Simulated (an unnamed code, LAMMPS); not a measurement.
**Ionic liquid BMIM+ acetate with water at 450 K (131 atoms) in motion**

How do the atoms of ionic liquid BMIM+ acetate with water at 450 K (131 atoms) move, and what local order do they keep?

Main program and level: unnamed code; Kohn-Sham DFT, PBE+D4, PAW (set soft_2), plane waves.

### 1. The structure

The cell holds 131 atoms: 40 C, 8 N, 74 H and 9 O. Cell: a = 10.890 Å, b = 10.890 Å, c = 10.890 Å, α = 90.0°, β = 90.0°, γ = 90.0°. 4 BMIM+, 4 acetate, 1 H2O placed at random, at 1.04 g/cm³; overlaps pushed apart, then 10 ps at 700 K with MMFF94 bonds, angles, torsions, charges and radii (Halgren, J. Comput. Chem. 17, 490 (1996)) in harmonic and 12-6 forms; SPC/E water (Berendsen, Grigera and Straatsma, J. Phys. Chem. 91, 6269 (1987)); charges of ions scaled by 0.8. Snapshot after 30 ps at 450 K and fixed volume.

What the set-up can't give: The network of contacts between molecules at the start is that of the classical potential that made the cell. The density was typed from a rule of thumb and may lie off the real one at this temperature. Only the Γ point is sampled, in a cell whose shortest periodic width is 11 Å.

### 2. Making the structure

A classical potential supplies the starting structure, since it reaches far longer times than DFT.

This step: classical MD, MMFF94 bonds, angles, torsions, charges and radii (Halgren, J. Comput. Chem. 17, 490 (1996)) in harmonic and 12-6 forms; SPC/E water (Berendsen, Grigera and Straatsma, J. Phys. Chem. 91, 6269 (1987)); charges of ions scaled by 0.8 (LAMMPS 22 Jul 2025 - Update 4).

in.lmp reads:

```
# ionic liquid BMIM+ acetate with water
units real
atom_style full
boundary p p p
bond_style harmonic
angle_style harmonic
dihedral_style opls
improper_style harmonic
special_bonds lj 0 0 0.5 coul 0 0 0.75
read_data data.lmp
neigh_modify delay 0 every 1 check yes one 4000
comm_modify cutoff 12.0
timestep 0.5
thermo_style custom step time temp pe press density
thermo_modify norm yes
# push overlapping molecules apart
pair_style soft 2.6
pair_coeff * * 0.0
variable a equal ramp(1,60)
fix ad all adapt 1 pair soft a * * v_a
velocity all create 700 709229 mom yes dist gaussian
fix lim all nve/limit 0.03
fix lan all langevin 700 700 50 709230 zero yes
thermo 1000
run 3000 post no
unfix ad
pair_style lj/cut/coul/long 9.0
pair_modify mix arithmetic tail yes
pair_coeff 1 1 0.0678 3.3680   # C
pair_coeff 2 2 0.0721 3.1460   # N
pair_coeff 3 3 0.0678 3.5860   # C
pair_coeff 4 4 0.0678 3.3270   # C
pair_coeff 5 5 0.0216 2.5400   # H
pair_coeff 6 6 0.0678 3.4070   # C
# [... 22 lines left out ...]
compute msd all msd com yes
thermo 7500
fix md all nvt temp 450 450 100
run 30000 post no
print "== T450: mean square displacement over the hold $(c_msd[4]:%.2f) A^2"
unfix md
uncompute msd
write_dump all custom T450.dump id type xs ys zs modify sort id
```

On the command line:

```console
> lmp -in in.lmp -log none -nocite
```

Numbers of over 12 decimals in the logs are rounded to 6 here.

The program printed:

```text
LAMMPS (22 Jul 2025 - Update 4)
Reading data file ...
  orthogonal box = (0 0 0) to (10.88953 10.88953 10.88953)
  131 atoms
  orthogonal box = (0 0 0) to (10.88953 10.88953 10.88953)
  126 bonds
  217 angles
  212 dihedrals
  24 impropers
   Step          Time           Temp          PotEng         Press         Density
         0   0              700            0.24291185     2648.5839      1.0430012
      1000   500            579.15951      1.7461199      25487.323      1.0430012
      2000   1000           554.43362      1.7358272      30886.09       1.0430012
      3000   1500           589.32816      2.0315321      27970.673      1.0430012
PPPM initialization ...
  G vector (1/distance) = 0.28915491
  grid = 6 6 6
  estimated relative force accuracy = 3.4525243e-05
   Step          Time           Temp          PotEng         Press         Density
[... 14 lines left out ...]
      2000   1000           587.53551     -0.76117622     13453.969      1.0430012
   Step          Time           Temp          PotEng         Press         Density
      2000   1000           592.09005     -0.77578913     13569.484      1.0430012
[... 5 lines left out ...]
   Step          Time           Temp          PotEng         Press         Density
[... 4 lines left out ...]
   Step          Time           Temp          PotEng         Press         Density
[... 2 lines left out ...]
     30000   29000          518.81105     -1.1434653      7947.584       1.0430012
     37500   36500          489.76134     -1.184593       3841.6786      1.0430012
     45000   44000          450.17491     -1.1274149      6860.8058      1.0430012
     47000   46000          416.54026     -1.1248338     -2492.9576      1.0430012
== T450: mean square displacement over the hold 5.38 A^2
```

The input also reads data.lmp (atoms, bonds and types; not printed here).

### 3. Single point at the start

A single point comes first, to see the forces before anything moves.

input.yaml reads:

```yaml
crystal:
  lattice:
    - [10.88953, 0.0, 0.0]
    - [0.0, 10.88953, 0.0]
    - [0.0, 0.0, 10.88953]
  atoms:
    - { symbol: C, position: [0.19384, 0.61644, 0.90766] }
    - { symbol: C, position: [0.3208, 0.61092, 0.86511] }
    - { symbol: C, position: [0.37841, 0.4925, 0.904] }
    - { symbol: C, position: [0.52287, 0.506, 0.89548] }
    - { symbol: "N", position: [0.58979, 0.38789, 0.8897] }
    - { symbol: C, position: [0.66966, 0.34292, 0.97761] }
    - { symbol: C, position: [0.71786, 0.23309, 0.93142] }
    - { symbol: "N", position: [0.69474, 0.24275, 0.80218] }
    - { symbol: C, position: [0.75992, 0.18515, 0.70468] }
    - { symbol: C, position: [0.61781, 0.33374, 0.78108] }
    - { symbol: H, position: [0.16428, 0.71126, 0.89187] }
    - { symbol: H, position: [0.13315, 0.56106, 0.85021] }
    - { symbol: H, position: [0.1815, 0.57917, 0.99907] }
    - { symbol: H, position: [0.36309, 0.68165, 0.91607] }
    - { symbol: H, position: [0.32782, 0.63215, 0.76899] }
    - { symbol: H, position: [0.3515, 0.4218, 0.83848] }
    - { symbol: H, position: [0.33616, 0.45673, 0.98888] }
    - { symbol: H, position: [0.5326, 0.55587, 0.80474] }
    - { symbol: H, position: [0.57216, 0.54733, 0.96361] }
    - { symbol: H, position: [0.68406, 0.39727, 0.05956] }
    - { symbol: H, position: [0.77653, 0.16222, 0.9584] }
    - { symbol: H, position: [0.81705, 0.11297, 0.72571] }
    - { symbol: H, position: [0.81431, 0.26608, 0.67505] }
    - { symbol: H, position: [0.70021, 0.16357, 0.62931] }
    - { symbol: H, position: [0.59081, 0.35874, 0.68819] }
    - { symbol: C, position: [0.27391, 0.78744, 0.18661] }
    - { symbol: C, position: [0.23225, 0.9198, 0.20085] }
    - { symbol: C, position: [0.24379, 0.97933, 0.3233] }
    - { symbol: C, position: [0.18356, 0.91576, 0.43023] }
    - { symbol: "N", position: [0.23148, 0.95891, 0.55027] }
    - { symbol: C, position: [0.25929, 0.88385, 0.6492] }
    - { symbol: C, position: [0.31584, 0.95557, 0.736] }
    [... 93 atom lines left out ...]
    - { symbol: H, position: [0.71084, 0.97626, 0.94512] }
    - { symbol: H, position: [0.57426, 0.03705, 0.87641] }
    - { symbol: H, position: [0.56363, 0.99696, 0.03796] }
    - { symbol: O, position: [0.77541, 0.42663, 0.27675] }
    - { symbol: H, position: [0.82838, 0.4571, 0.20819] }
    - { symbol: H, position: [0.77808, 0.48643, 0.34639] }
kpoints:
  mp_grid: { grid: [1, 1, 1] }
hamiltonian:
  xc: pbe
  dispersion: d4
scf:
  occupations: { method: fixed }
output:
  forces: true
```

On the command line:

```console
> dft run input.yaml --threads 4 --pin off --max-ram 8192MiB --backend cpu --events-out ev --progress --plain --runs-dir out
```

The program printed:

```text
Engine: dft, x86_64-unknown-linux-gnu
Pseudopotentials: kind: paw
Pseudopotential: C, paw, valence charge 4, recommended cutoff 420 eV (normal), C.paw
Pseudopotential: N, paw, valence charge 5, recommended cutoff 420 eV (normal), N.paw
Pseudopotential: H, paw, valence charge 1, recommended cutoff 420 eV (normal), H.paw
Pseudopotential: O, paw, valence charge 6, recommended cutoff 420 eV (normal), O.paw
[... 5 lines on functional and potentials left out ...]
Crystal: 131 atoms, lattice volume = 1291.301 Å³
Basis set: ecut = 420 eV, 25341 PW (Γ), exchange–correlation on 150×150×150 points (8 copies of the dense FFT grid, shifted against one another)
Bands: 295, of which v1, the nominal top of the filled ones, is band 164 counted from 1 (163 counted from 0)
Symmetry: 1 space group operations
Space group: P1 (ITA 1), of the structure as read, at distance tolerance 1.1e-4 Å
k-points: 1
[... 9 lines on functional and potentials left out ...]
Initial density: superposition of atomic densities (neutral atoms: chi_scale 0, normalization atom), corrected by the library's trained network
Initial wavefunctions: pseudopotential atomic-orbital guess
Functional: x = pbe(κ = 0.804, μ = 0.219515), c = pbe(β = 0.066725)
SCF iter   1: F=—  HF=-19398.682877 eV  |F-HF|=—  |Δ(HF+E_count)|=         —  Δρ=7.16e-3  dr2=1.36e0  ethr=1.77e-3  ⟨swp⟩=5.0  Hψ=937  notcnv=0  defer=128
preconditioner: auto → Resta (q_TF=auto, 2.171 Å⁻¹)  ε∞=2.4  [insulator: Δε(μ)=3.060 eV  Ē_g=15.606 eV  n_scr=250 (ndim 8)  ℏωp=18.4 eV  f_vac=0.207  ε∞_Penn≈2.4]
SCF iter   2: F=—  HF=-19398.322523 eV  |F-HF|=—  |Δ(HF+E_count)|=   3.60e-1  Δρ=3.68e-3  dr2=2.66e-1  ethr=4.14e-4  ⟨swp⟩=2.0  Hψ=345  notcnv=0  defer=128
SCF iter   3: F=—  HF=-19398.264019 eV  |F-HF|=—  |Δ(HF+E_count)|=   5.85e-2  Δρ=2.07e-3  dr2=8.85e-2  ethr=8.11e-5  ⟨swp⟩=2.0  Hψ=379  notcnv=0  defer=45
automatic band count: iteration 3 solves 211 bands in place of 295: the levels show a gap, and the empty bands left out lie too high to hold charge; the band table lists the bands solved (type scf.n_extra_bands for more)
SCF iter   4: F=—  HF=-19398.243443 eV  |F-HF|=—  |Δ(HF+E_count)|=   2.06e-2  Δρ=1.03e-3  dr2=1.64e-2  ethr=2.70e-5  ⟨swp⟩=2.0  Hψ=334  notcnv=0  defer=45
SCF iter   5: F=—  HF=-19398.241120 eV  |F-HF|=—  |Δ(HF+E_count)|=   2.32e-3  Δρ=5.86e-4  dr2=4.29e-3  ethr=5.01e-6  ⟨swp⟩=3.0  Hψ=385  notcnv=0  defer=45
SCF iter   6: F=—  HF=-19398.240552 eV  |F-HF|=—  |Δ(HF+E_count)|=   5.68e-4  Δρ=1.83e-4  dr2=3.91e-4  ethr=1.31e-6  ⟨swp⟩=3.0  Hψ=337  notcnv=0  defer=45
SCF iter   7: F=—  HF=-19398.240676 eV  |F-HF|=—  |Δ(HF+E_count)|=   1.24e-4  Δρ=7.80e-5  dr2=7.73e-5  ethr=1.19e-7  ⟨swp⟩=2.0  Hψ=332  notcnv=0  defer=42
SCF iter   8: F=—  HF=-19398.239213 eV  |F-HF|=—  |Δ(HF+E_count)|=   1.46e-3  Δρ=2.60e-5  dr2=8.46e-6  ethr=2.36e-8  ⟨swp⟩=2.0  Hψ=336  notcnv=0  defer=39
SCF iter   9: F=—  HF=-19398.239217 eV  |F-HF|=—  |Δ(HF+E_count)|=   3.63e-6  Δρ=1.44e-5  dr2=2.48e-6  ethr=2.58e-9  ⟨swp⟩=2.0  Hψ=333  notcnv=0  defer=39
SCF iter  10: F=—  HF=-19398.239217 eV  |F-HF|=—  |Δ(HF+E_count)|=   1.49e-7  Δρ=5.92e-6  dr2=4.05e-7  ethr=7.57e-10  ⟨swp⟩=2.0  Hψ=333  notcnv=0  defer=39
SCF iter  11: F=-19398.239217 eV  HF=-19398.239217 eV  |F-HF|=1.72e-8  |Δ(HF+E_count)|=   1.08e-7  Δρ=1.81e-6  dr2=4.28e-8  ethr=3.05e-11  ⟨swp⟩=5.0  Hψ=698  notcnv=0
SCF 1 converged in 11 iterations: F = -19398.239217 eV  dr2 = 4.28e-8
  greatest PAW one-centre occupation: 0.873 electrons in one spin orbital (limit 2), on the O atom at site 124 (counted from 0), in its partial waves of l = 0
SCF converged after 11 iterations
Free energy (F): -19398.239217 eV
Harris-Foulkes:  -19398.239217 eV  (|F-HF|=1.72e-8)
Internal energy: -19398.239217 eV  (E = F + TS)
E sigma→0 (E₀):  -19398.239217 eV
Fermi energy:    1.095417 eV
--- Per-component energies (eV) ---
  E_band       = -2507.011527
  E_kinetic    = 7314.969544
  E_local      = -23202.670245  (includes V_loc(G=0)·N_el)
  E_nonlocal   = 2017.217768
  E_hartree    = 8426.842195
  E_xc         = -3723.595153
  E_vxc        = -4682.393625  (∫ρ·V_xc dr)
  E_paw        = -6464.464975  (= ΣΔE_a)
  E_vpaw       = -807.742477  (= ΣTr[D̂ρ^β])
  E_aug_tail   = -0.078714  (compensation charges beyond the density's cutoff)
  E_ewald      = -3759.969386
  E_disp       = -6.490252  (pairwise vdW)
  E_smearing   = -0.000000  (= −TS)
  E_closure    = 0.000000  (closes the sum)
  Σ components = -19398.239217   (vs F -19398.239217, Δ=0.00e0)
--- Forces (eV/Å), atoms counted from 1 ---
  atom   1  C     -2.08822497     0.04551588    -1.09074682
  atom   2  C      0.36200166    -0.48353821     0.95911664
  atom   3  C      1.44695974    -0.80485057    -0.30105655
  atom   4  C     -2.17036559    -1.77776378    -2.59573131
  atom   5  N      1.05212013     0.61784445    -1.80641191
  atom   6  C     -0.77813580    -1.60479877     0.08644249
  atom   7  C     -0.57167144     3.17668911    -2.24270571
  atom   8  N     -0.67867304    -1.10348594     2.59442474
  atom   9  C     -0.28820675     2.86143373    -1.35767563
  atom  10  C     -0.63484066     0.01104615     0.23081760
  atom  11  H     -0.47287283     0.10225981     0.66714027
  atom  12  H     -0.21981014    -0.30808334    -0.10921821
  atom  13  H     -0.13397125     0.43655920     0.51770043
  atom  14  H      1.28947329     1.25796746     0.40686879
[...]
atom 130  H     -0.11307776    -0.48570649     0.88817954
  atom 131  H      0.21589004    -0.26369076    -1.54799240
  max |Σ_I F_I| component: 1.93e-4 eV/Å
```

It took 9.4 s on 4 threads of Intel Xeon 6975P-C (Granite Rapids), shared host; peak memory 1.4 GiB.

In the SCF lines HF is the Harris–Foulkes energy and dr2 the Hartree energy of the density residual, in eV; the loop may stop once dr2 is under the threshold and the program's other checks hold. Hψ counts applications of the Hamiltonian.

Numbers from this run:

* free energy: -19398.2392 eV
* free energy per atom: -148.0782 eV/atom
* SCF cycles: 11
* r.m.s. force component: 1.109 eV/Å
* longest force: 4.758 eV/Å
* Fermi energy: 1.095 eV

The r.m.s. force component of 1.1 eV/Å sets the starting point.

Neighbours are counted within 1.34 Å (H-C), 1.21 Å (H-O), 1.85 Å (C-C), 1.73 Å (C-O), 1.79 Å (C-N).

Length of the force by element and coordination:

```csv
element,coordination,atoms,mean length of the force (eV/Å),spread,least,most
C,all,40,2.22,1.08,0.349,4.76
C,3,16,2.17,0.900,0.676,3.95
C,4,24,2.26,1.18,0.349,4.76
H,all,74,1.26,0.773,0.212,3.60
N,all,8,2.25,0.843,0.837,3.47
O,all,9,1.62,0.944,0.324,3.21
O,1,8,1.76,0.907,0.324,3.21
O,2,1,0.491,0,0.491,0.491
```

[end of part 1 of 2]

[Logs are printed without paths, hosts, clocks, repeated set-up lines and the standing remarks that a program may print on its own settings, such as how far it seeks lower states.]

[Hosts, paths, dates, database ids (printed as entryN), source tags and the programs' standing remarks are cut or masked in the printed files.]

[The MMFF94 radii named for the starting cell were scaled by 0.96; in molecules described by MMFF94, hydrogen bound to N, O or S took a small fixed 12-6 site in their place.]
